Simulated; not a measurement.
## BaMn2Sb2: parallel and opposed starts

Aim: find out whether BaMn2Sb2 carries moments, and which collinear order costs least.

Method: LDA; plane-wave spin-polarised DFT, collinear, default PAW files, self-consistent single point.

In doubt: couplings from runs with rigid moments are approximate, which bears on exchange couplings and what follows from them.

## Step 1: The structure

The structure is tetragonal, space group I4/mmm (No. 139). Conventional cell: a = 4.530 Å, b = 4.530 Å, c = 12.944 Å, α = 90.00°, β = 90.00°, γ = 90.00°. Nearest to Ba lie 8 Sb at 3.66 Å and 8 Mn at 3.95 Å. Mn has 4 Sb at 2.70 Å and 4 Mn at 3.20 Å and 4 Ba at 3.95 Å nearest. Nearest to Sb lie 4 Mn at 2.70 Å and 1 Sb at 3.53 Å and 4 Ba at 3.66 Å. Farther neighbours are not listed.

As a file:

```cif
data_structure
_symmetry_space_group_name_H-M 'I4/mmm'
_symmetry_Int_Tables_number 139
_cell_length_a 4.5303
_cell_length_b 4.5303
_cell_length_c 12.9438
_cell_angle_alpha 90.000
_cell_angle_beta 90.000
_cell_angle_gamma 90.000
_cell_volume 265.65
loop_
_atom_site_label
_atom_site_type_symbol
_atom_site_symmetry_multiplicity
_atom_site_Wyckoff_symbol
_atom_site_fract_x
_atom_site_fract_y
_atom_site_fract_z
_atom_site_occupancy
Ba1 Ba 2 a 0.00000 0.00000 0.00000 1
Mn1 Mn 4 d 0.00000 0.50000 0.25000 1
Sb1 Sb 4 e 0.50000 0.50000 0.13623 1
```

## Step 2: Run 1 (ferro ++)

The first start has every moment pointing the same way.

Input file input.yaml:

```yaml
crystal:
  lattice:
    - [-2.265153, 2.265153, 6.471912]
    - [2.265153, -2.265153, 6.471912]
    - [2.265153, 2.265153, -6.471912]
  atoms:
    - { symbol: Ba, position: [0.0, 0.0, 0.0] }
    - { symbol: Mn, position: [0.75, 0.25, 0.5], spin: 3.5 }
    - { symbol: Mn, position: [0.25, 0.75, 0.5], spin: 3.5 }
    - { symbol: Sb, position: [0.636233, 0.636233, 0.0] }
    - { symbol: Sb, position: [0.363767, 0.363767, 0.0] }
magnetization:
  spin_polarized: true
kpoints:
  mp_grid: { grid: [14, 14, 14] }
hamiltonian:
  xc: lda
scf:
  occupations: { method: fermi_dirac, width: 0.1 }
  lower_state_search: "off"
checkpoint:
  write: ground.run
  compress: false
  write_wavefunctions: false
  write_every: 100000
```

Run with:

```sh
> dft run input.yaml --threads 4 --pin off --max-ram 8192MiB --backend cpu --events-out ev --progress --plain --runs-dir out
```

Numbers of over 12 decimals in the logs are rounded to 6 here.

The program printed:

```text
basis.fft_grid_basis auto: the FFT boxes are laid along the combinations [[1, 0, 1], [0, 1, 1], [0, 0, 1]] of the cell's own vectors, 4.530, 4.530 and 7.221 Å long. The dense box has 32×32×50 points. Along the cell's own vectors, as sized, it would have 50×50×50, 2.44 times as many. Of the 16 symmetry operations that the crystal satisfies within crystal.symmetry.tolerance (time reversal apart; of a slab, those that k [...]
Engine: dft, aarch64-unknown-linux-gnu
Pseudopotentials: kind: paw
Pseudopotential: Ba, paw, valence charge 10, recommended cutoff 420 eV (normal), Ba.paw
Pseudopotential: Mn, paw, valence charge 15, recommended cutoff 420 eV (normal), Mn.paw
Pseudopotential: Sb, paw, valence charge 15, recommended cutoff 420 eV (normal), Sb.paw
Functional definition: SPW92
  exchange = slater_x
  correlation = pw_c
Crystal: 5 atoms, lattice volume = 132.827 Å³
Basis set: ecut = 420 eV, 2573 PW (Γ), FFT grids on a1+a3, a2+a3, a3
Bands: 47, of which v1, the nominal top of the filled ones, is band 35 counted from 1 (34 counted from 0)
Symmetry: 16 space group operations
Space group: I4/mmm (ITA 139), of the structure as read, at distance tolerance 5.1e-5 Å
Magnetic group: BNS 139.531 (UNI 1191), of the structure as read, at distance tolerance 5.1e-5 Å
k-points: 244 of 2744
Non-local potential: Ba, projectors of the file, l = 0: 3, l = 1: 2, l = 2: 2, l = 3: 2
Non-local potential: Mn, projectors of the file, l = 0: 3, l = 1: 2, l = 2: 3, l = 3: 1
Non-local potential: Sb, projectors of the file, l = 0: 2, l = 1: 2, l = 2: 2, l = 3: 2
PAW form: soft (Blöchl's): semilocal exchange-correlation on the pseudo side does not see the compensation charge
PAW frozen core: Ba, regenerated for the run's functional, and the local potential with it (the file was generated under x = pbe(κ = 0.804, μ = 0.219515), c = pbe(β = 0.066725))
PAW frozen core: Mn, regenerated for the run's functional, and the local potential with it (the file was generated under x = pbe(κ = 0.804, μ = 0.219515), c = pbe(β = 0.066725))
PAW frozen core: Sb, regenerated for the run's functional, and the local potential with it (the file was generated under x = pbe(κ = 0.804, μ = 0.219515), c = pbe(β = 0.066725))
PAW one-centre angular grid: Ba, 194 points (default); XC on 64 Gauss nodes
PAW one-centre angular grid: Mn, 590 points (default); XC on 64 Gauss nodes
PAW one-centre angular grid: Sb, 590 points (default); XC on 64 Gauss nodes
Initial density: superposition of atomic densities (chi_scale 0.1, normalization cell, long waves kept (reshape's long-wave potential 0.01 eV rms))
Starting moments: Σ|m| = 7 μB on 2 of 5 sites
Initial wavefunctions: pseudopotential atomic-orbital guess
Functional: x = slater, c = lda
SCF iter   1: F=—  HF=-26137.060861 eV  |F-HF|=—  |Δ(HF+E_count)|=         —  Δρ=6.43e-2 (↑4.11e-2 ↓6.43e-2)  dr2=2.11e1  dr2_m=2.38e-1  M=5.651 μB ∫|m|=6.166 μB  β_m=0.30  ethr=3.10e-3  ⟨swp⟩=11.1  Hψ=114756  notcnv=0  defer=43
preconditioner: auto → Kerker (q_TF=auto, 2.452 Å⁻¹)  [metal: Δε(μ)=0.002 eV  Ē_g=7.863 eV  σ=0.100 eV  W_gap=0.01  n_scr=32 (ndim 8)  ℏωp=18.2 eV  f_vac=0.000  D(μ)=5.71/eV (n_scr^D=44)]
spin=Collinear: Kerker preconditioning applied to the charge; magnetization (m = ρ↑ − ρ↓) channel mixes plain (no charge-response kernel on spin).
SCF iter   2: F=—  HF=-26135.174272 eV  |F-HF|=—  |Δ(HF+E_count)|=    1.89e0  Δρ=2.24e-2 (↑2.15e-2 ↓2.24e-2)  dr2=2.94e0  dr2_m=1.89e-2  M=6.972 μB ∫|m|=7.304 μB  β_m=0.30  ethr=3.10e-3  ⟨swp⟩=3.7  Hψ=52951  notcnv=0  defer=755
SCF iter   3: F=—  HF=-26134.761349 eV  |F-HF|=—  |Δ(HF+E_count)|=   4.13e-1  Δρ=1.01e-2 (↑1.00e-2 ↓1.01e-2)  dr2=1.03e0  dr2_m=1.62e-2  M=6.879 μB ∫|m|=7.239 μB  β_m=0.30  ethr=3.10e-3  ⟨swp⟩=3.1  Hψ=37270  notcnv=0  defer=432
Mixer restart at iter 3: flushing history
spin-set hold released at iteration 3 (the charge has settled, or the pull on large starting moments outlasts its swing): the magnetisation degrees of freedom join the quasi-Newton model from the next iteration; the mixer history was flushed
SCF iter   4: F=—  HF=-26134.600636 eV  |F-HF|=—  |Δ(HF+E_count)|=   1.61e-1  Δρ=8.45e-3 (↑7.70e-3 ↓8.45e-3)  dr2=5.82e-1  dr2_m=1.84e-2  M=6.978 μB ∫|m|=7.329 μB  β_m=0.65  ethr=1.47e-3  ⟨swp⟩=2.5  Hψ=27038  notcnv=0  defer=432
SCF iter   5: F=—  HF=-26134.427529 eV  |F-HF|=—  |Δ(HF+E_count)|=   1.73e-1  Δρ=6.78e-3 (↑6.78e-3 ↓1.85e-3)  dr2=8.17e-2  dr2_m=1.00e-2  M=7.205 μB ∫|m|=7.547 μB  β_m=0.66  ethr=8.31e-4  ⟨swp⟩=5.1  Hψ=49588  notcnv=0  defer=432
SCF iter   6: F=—  HF=-26134.426564 eV  |F-HF|=—  |Δ(HF+E_count)|=   9.65e-4  Δρ=6.21e-3 (↑3.04e-3 ↓6.21e-3)  dr2=1.56e-1  dr2_m=3.99e-3  M=7.367 μB ∫|m|=7.690 μB  β_m=0.58  ethr=1.17e-4  ⟨swp⟩=2.2  Hψ=46283  notcnv=0  defer=481
SCF iter   7: F=—  HF=-26134.410492 eV  |F-HF|=—  |Δ(HF+E_count)|=   1.61e-2  Δρ=6.78e-4 (↑5.27e-4 ↓6.78e-4)  dr2=3.62e-3  dr2_m=1.53e-4  M=7.336 μB ∫|m|=7.664 μB  β_m=0.72  ethr=1.17e-4  ⟨swp⟩=2.1  Hψ=33118  notcnv=0  defer=568
SCF iter   8: F=—  HF=-26134.410013 eV  |F-HF|=—  |Δ(HF+E_count)|=   4.79e-4  Δρ=4.25e-4 (↑2.53e-4 ↓4.25e-4)  dr2=6.73e-4  dr2_m=1.67e-5  M=7.326 μB ∫|m|=7.656 μB  β_m=0.86  ethr=5.17e-6  ⟨swp⟩=2.0  Hψ=31084  notcnv=0  defer=569
SCF iter   9: F=—  HF=-26134.409904 eV  |F-HF|=—  |Δ(HF+E_count)|=   1.09e-4  Δρ=2.16e-4 (↑2.16e-4 ↓1.38e-4)  dr2=2.10e-4  dr2_m=2.38e-6  M=7.327 μB ∫|m|=7.657 μB  β_m=0.93  ethr=9.62e-7  ⟨swp⟩=2.0  Hψ=35733  notcnv=0  defer=569
SCF iter  10: F=—  HF=-26134.409884 eV  |F-HF|=—  |Δ(HF+E_count)|=   2.05e-5  Δρ=5.88e-5 (↑5.88e-5 ↓3.08e-5)  dr2=7.99e-6  dr2_m=1.25e-6  M=7.324 μB ∫|m|=7.654 μB  β_m=0.88  ethr=3.00e-7  ⟨swp⟩=1.4  Hψ=23244  notcnv=0  defer=569
SCF iter  11: F=—  HF=-26134.409884 eV  |F-HF|=—  |Δ(HF+E_count)|=   1.75e-7  Δρ=2.45e-5 (↑7.07e-6 ↓2.45e-5)  dr2=1.85e-6  dr2_m=1.35e-7  M=7.323 μB ∫|m|=7.652 μB  β_m=0.94  ethr=1.14e-8  ⟨swp⟩=2.0  Hψ=38135  notcnv=0  defer=568
SCF iter  12: F=—  HF=-26134.409884 eV  |F-HF|=—  |Δ(HF+E_count)|=   1.61e-7  Δρ=8.78e-6 (↑6.56e-6 ↓8.78e-6)  dr2=4.41e-7  dr2_m=2.62e-9  M=7.323 μB ∫|m|=7.652 μB  β_m=0.85  ethr=2.64e-9  ⟨swp⟩=1.3  Hψ=22755  notcnv=0  defer=567
SCF iter  13: F=-26134.409884 eV  HF=-26134.409884 eV  |F-HF|=8.80e-9  |Δ(HF+E_count)|=   4.43e-8  Δρ=1.43e-6 (↑1.43e-6 ↓7.08e-7)  dr2=1.17e-8  dr2_m=5.59e-10  M=7.323 μB ∫|m|=7.652 μB  ethr=1.43e-10  ⟨swp⟩=10.9  Hψ=95406  notcnv=0
SCF 1 converged in 13 iterations: F = -26134.409884 eV  dr2 = 1.17e-8
  greatest PAW one-centre occupation: 1.003 electrons in one spin orbital (limit 2), on the Mn atom at site 2 (counted from 0), in its partial waves of l = 1
SCF converged after 13 iterations
Magnetization: 7.3229 μB (38.6614 up, 31.3386 down)
Absolute magnetization: 7.6610 μB (∫|ρ↑−ρ↓|, with the PAW one-centre terms)
Spin contamination: 0.2640 ħ² per cell (⟨S²⟩ above its minimum at these occupations)
Per-site moments (μB) at R_I (Å): [(0.035882, 1.508382), (3.444830, 1.114469), (3.444830, 1.114469), (-0.044705, 1.114469), (-0.044705, 1.114469)]
Free energy (F): -26134.409884 eV
Harris-Foulkes:  -26134.409884 eV  (|F-HF|=8.80e-9)
Internal energy: -26134.250881 eV  (E = F + TS)
E sigma→0 (E₀):  -26134.330382 eV
Entropy (-TS):   -0.159002 eV (-31.800 meV/atom)
Fermi energy:    10.347989 eV
--- Per-component energies (eV) ---
  E_band       = -954.923697
  E_kinetic    = 1192.645726
  E_local      = -9399.957714  (includes V_loc(G=0)·N_el)
  E_nonlocal   = 1300.980114
  E_hartree    = 4107.929314
  E_xc         = -664.936587
  E_vxc        = -616.707363  (∫ρ·V_xc dr)
  E_paw        = -16408.520826  (= ΣΔE_a)
  E_vpaw       = -1647.733838  (= ΣTr[D̂ρ^β])
  E_aug_tail   = -0.000027  (compensation charges beyond the density's cutoff)
  E_ewald      = -6264.558950
  E_core_change = 2.168069  (= ΣΔE_core)
  E_smearing   = -0.159002  (= −TS)
  E_closure    = 0.000000  (closes the sum)
  Σ components = -26134.409884   (vs F -26134.409884, Δ=0.00e0)
```

Elapsed: 74 s, on 4 threads of Arm Neoverse V1, shared host; peak memory 1.9 GiB.

The column dr2 measures how far the density is from self-consistency, as an energy; F and HF (Harris–Foulkes) agree once it is small.

Site moment by atom:

| atom | site moment (μB) |
| --- | --- |
| Ba1 | 0.04 |
| Mn2 | 3.44 |
| Mn3 | 3.44 |
| Sb4 | -0.04 |
| Sb5 | -0.04 |

The run ends ferromagnetic, with moments up to 3.44 μB.

## Step 3: Order 2, typed as antiferro +−

Now an order with opposed moments, at the same cutoff and smearing.

Changes to input.yaml since step 2:

```diff
@@ -8,3 +8,3 @@
     - { symbol: Mn, position: [0.75, 0.25, 0.5], spin: 3.5 }
-    - { symbol: Mn, position: [0.25, 0.75, 0.5], spin: 3.5 }
+    - { symbol: Mn, position: [0.25, 0.75, 0.5], spin: -3.5 }
     - { symbol: Sb, position: [0.636233, 0.636233, 0.0] }
```

The program printed:

```text
[...]
Crystal: 5 atoms, lattice volume = 132.827 Å³
Basis set: ecut = 420 eV, 2573 PW (Γ), FFT grids on a1+a3, a2+a3, a3
Bands: 47, of which v1, the nominal top of the filled ones, is band 35 counted from 1 (34 counted from 0)
Symmetry: 8 space group operations
[...]
k-points: 244 of 2744 (time reversal used)
[...]
Starting moments: Σ|m| = 7 μB on 2 of 5 sites
Starting magnetic order: antiferromagnet; an inversion exchanges its spin sublattices: spin-degenerate at every k-point
[...]
SCF iter   1: F=—  HF=-26137.170261 eV  |F-HF|=—  |Δ(HF+E_count)|=         —  Δρ=5.34e-2 (↑5.34e-2 ↓5.34e-2)  dr2=2.05e1  dr2_m=2.33e-1  M=-0.000 μB ∫|m|=6.231 μB  β_m=0.30  ethr=3.10e-3  ⟨swp⟩=10.1  Hψ=113227  notcnv=0  defer=365
[...]
SCF iter  14: F=-26134.798897 eV  HF=-26134.798897 eV  |F-HF|=8.88e-10  |Δ(HF+E_count)|=   2.28e-9  Δρ=4.89e-7 (↑4.89e-7 ↓4.25e-7)  dr2=1.57e-9  dr2_m=2.62e-11  M=-0.000 μB ∫|m|=7.817 μB  ethr=3.39e-11  ⟨swp⟩=1.5  Hψ=56344  notcnv=0
SCF 1 converged in 14 iterations: F = -26134.798897 eV  dr2 = 1.57e-9
[...]
SCF converged after 14 iterations
an eigenvalue changed by more than its tolerance at an iteration that met the thresholds in force, so the SCF went on 1 time: the last check found none over its tolerance
Magnetization: -0.0000 μB (35.0000 up, 35.0000 down)
Absolute magnetization: 7.8244 μB (∫|ρ↑−ρ↓|, with the PAW one-centre terms)
[...]
Per-site moments (μB) at R_I (Å): [(3.864079454183753e-8, 1.508382), (3.521886, 1.114469), (-3.521887, 1.114469), (1.0847751704070521e-7, 1.114469), (1.0847751676761453e-7, 1.114469)]
Free energy (F): -26134.798897 eV
[...]
Internal energy: -26134.744089 eV  (E = F + TS)
E sigma→0 (E₀):  -26134.771493 eV
Entropy (-TS):   -0.054808 eV (-10.962 meV/atom)
Fermi energy:    10.398935 eV
[...]
```

Wall time 2.2 min (4 threads); peak memory 2.1 GiB; 8.8 min of CPU time.

Site moment by atom:

```csv
atom,site moment (μB)
Ba1,0.00
Mn2,3.52
Mn3,-3.52
Sb4,0.00
Sb5,0.00
```

The run ends antiferromagnetic, with moments up to 3.52 μB, 77.8 meV an atom below the first run in free energy.

## Step 4: Start 3: antiferro q=(0,0,1/2) +−+−

Wavevectors q are in fractions of the reciprocal vectors of the first cell as typed.

The cell is doubled to 10 atoms to hold this order.

input.yaml, the sections that differ from step 3:

```yaml
crystal:
  lattice:
    - [-2.265153, 2.265153, 6.471912]
    - [2.265153, -2.265153, 6.471912]
    - [4.530306, 4.530306, -12.943824]
  atoms:
    - { symbol: Ba, position: [0.0, 0.0, 0.0] }
    - { symbol: Ba, position: [0.0, 0.0, 0.5] }
    - { symbol: Mn, position: [0.75, 0.25, 0.25], spin: 3.5 }
    - { symbol: Mn, position: [0.75, 0.25, 0.75], spin: -3.5 }
    - { symbol: Mn, position: [0.25, 0.75, 0.25], spin: 3.5 }
    - { symbol: Mn, position: [0.25, 0.75, 0.75], spin: -3.5 }
    - { symbol: Sb, position: [0.636233, 0.636233, 0.0] }
    - { symbol: Sb, position: [0.636233, 0.636233, 0.5] }
    - { symbol: Sb, position: [0.363767, 0.363767, 0.0] }
    - { symbol: Sb, position: [0.363767, 0.363767, 0.5] }
kpoints:
  mp_grid: { grid: [14, 14, 7] }
# magnetization, hamiltonian, scf, checkpoint: as in step 3
```

The program printed:

```text
[...]
Crystal: 10 atoms, lattice volume = 265.655 Å³
Basis set: ecut = 420 eV, 5155 PW (Γ)
Bands: 93, of which v1, the nominal top of the filled ones, is band 70 counted from 1 (69 counted from 0)
[... 1 set-up line as in the run before ...]
[...]
k-points: 228 of 1372
[...]
Starting moments: Σ|m| = 14 μB on 4 of 10 sites
[...]
Free energy (F): -52269.262913 eV
[...]
Internal energy: -52269.083445 eV  (E = F + TS)
E sigma→0 (E₀):  -52269.173179 eV
Entropy (-TS):   -0.179468 eV (-17.947 meV/atom)
Fermi energy:    10.343470 eV
[...]
[key lines of the parts left out:]
SCF converged after 12 iterations
Magnetization: 0.0000 μB (70.0000 up, 70.0000 down)
```

Run time: 2.1 min. Hardware: 4 threads; peak memory 5.3 GiB.

Site moment by atom:

```csv
atom,site moment (μB)
Ba1,0.00
Ba2,0.00
Mn3,3.50
Mn4,-3.50
Mn5,3.50
Mn6,-3.50
Sb7,0.00
Sb8,0.00
Sb9,0.00
Sb10,0.00
```

The run ends antiferromagnetic, with moments up to 3.50 μB, 44.3 meV an atom below the first run in free energy.

## Step 5: Order 4, typed as antiferro q=(0,0,1/2) +−−+

A self-consistent run from these starting moments shows which magnetic state they lead to.

The cell is doubled to 10 atoms to hold this order.

Changes to input.yaml since step 4:

```diff
@@ -10,4 +10,4 @@
     - { symbol: Mn, position: [0.75, 0.25, 0.75], spin: -3.5 }
-    - { symbol: Mn, position: [0.25, 0.75, 0.25], spin: 3.5 }
-    - { symbol: Mn, position: [0.25, 0.75, 0.75], spin: -3.5 }
+    - { symbol: Mn, position: [0.25, 0.75, 0.25], spin: -3.5 }
+    - { symbol: Mn, position: [0.25, 0.75, 0.75], spin: 3.5 }
     - { symbol: Sb, position: [0.636233, 0.636233, 0.0] }
```

The program printed:

```text
[...]
Crystal: 10 atoms, lattice volume = 265.655 Å³
Basis set: ecut = 420 eV, 5155 PW (Γ)
Bands: 93, of which v1, the nominal top of the filled ones, is band 70 counted from 1 (69 counted from 0)
[... 1 set-up line as in the run before ...]
[...]
k-points: 228 of 1372
[...]
Starting moments: Σ|m| = 14 μB on 4 of 10 sites
[...]
Free energy (F): -52269.254762 eV
[...]
Internal energy: -52269.101992 eV  (E = F + TS)
E sigma→0 (E₀):  -52269.178377 eV
Entropy (-TS):   -0.152770 eV (-15.277 meV/atom)
Fermi energy:    10.282586 eV
[...]
[key lines of the parts left out:]
SCF converged after 12 iterations
Magnetization: 0.0000 μB (70.0000 up, 70.0000 down)
```

It took 2.2 min on 4 threads; peak memory 5.3 GiB; 8.6 min of CPU time.

The run ends antiferromagnetic, with moments up to 3.51 μB, 43.5 meV an atom below the first run in free energy.

## Step 6: Energies of the orders

Lowest of the starts tried; no proof of the ground state. Ranking, by row:

```
               typed order        final state  order kept  energy over the lowest (meV an atom)  energy (meV a magnetic atom)  largest moment (μB)  net moment (μB a cell)  atoms
              antiferro +-  antiferromagnetic         yes                                     0                             0                3.522                       0      5
antiferro q=(0,0,1/2) +-+-  antiferromagnetic         yes                                 33.49                         83.72                3.504                       0     10
antiferro q=(0,0,1/2) +--+  antiferromagnetic         yes                                  34.3                         85.76                 3.51                       0     10
                  ferro ++      ferromagnetic         yes                                  77.8                         194.5                3.445                   7.323      5
```

## Step 7: Do the couplings give these energies?

Couplings from a run on the lowest state (rigid moments), the nearest shells, then any above a tenth of the largest J:

```
 pair  distance (Å)  mean J (meV)  range within the shell (meV)
Mn–Mn          3.20         -32.3                             0
Mn–Mn          4.53         -9.86                             0
Mn–Mn          6.41        -0.746                             0
Mn–Mn          6.47          1.81                             0
Mn–Mn          7.16         0.771                             0
Mn–Mn          7.22          1.20                             0
Mn–Mn          7.90        -0.675                           2.0
Mn–Mn          9.06         0.398                             0
```

With E = −Σ J e·e over ordered pairs, summed pair by pair out to 11.55 Å, the orders cost (meV a magnetic atom):

```csv
typed order,self-consistent,from the couplings
antiferro +-,0.0,0.0
"antiferro q=(0,0,1/2) +-+-",83.7,42.9
"antiferro q=(0,0,1/2) +--+",85.8,65.8
ferro ++,194.5,245.3
```

## Step 8: Summary of results

| Property | Result |
| --- | --- |
| lowest state found | antiferromagnetic (typed antiferro +−) |
| largest site moment in that state | 3.52 μB |
| net moment a cell in that state | 0 μB |
| next state | antiferromagnetic, 83.7 meV a magnetic atom higher |

**Reading.** Of the runs that finished, the antiferromagnetic state from the start «antiferro +−» lies lowest, with moments up to 3.52 μB, 84 meV a magnetic atom below the next, another antiferromagnetic state. The moments on Mn change by no more than 3 % between the orders, so they keep their size. The couplings rank the orders as the self-consistent runs do; the largest miss is 50.8 meV, on an order at 195 meV.

Caveats: Only free energies at a smearing of 0.1 eV are compared; with states at the Fermi level the differences shift at zero width. Only 4 distinct end states were reached, which is no proof of the ground state: further patterns and wavevectors are not in the ranking. The cell is a computed entry of a database, at its computed volume; whether it is the phase that this substance takes at low temperature was not checked, so the results belong to this structure alone. The program's own search for lower states was off in the run that this rests on.

[Logs and program files are shortened in this print: banners, set-up blocks, solver, clock and traceback lines can be left out without a mark of their own.]

[Logs are printed without paths, hosts, clocks, repeated set-up lines and the standing remarks that a program may print on its own settings, such as how far it seeks lower states.]

[Hosts, paths, dates, database ids (printed as entryN), source tags and the programs' standing remarks are cut or masked in the printed files.]

[Where a cell is said to come from a database of computed structures, the database is the Materials Project.]
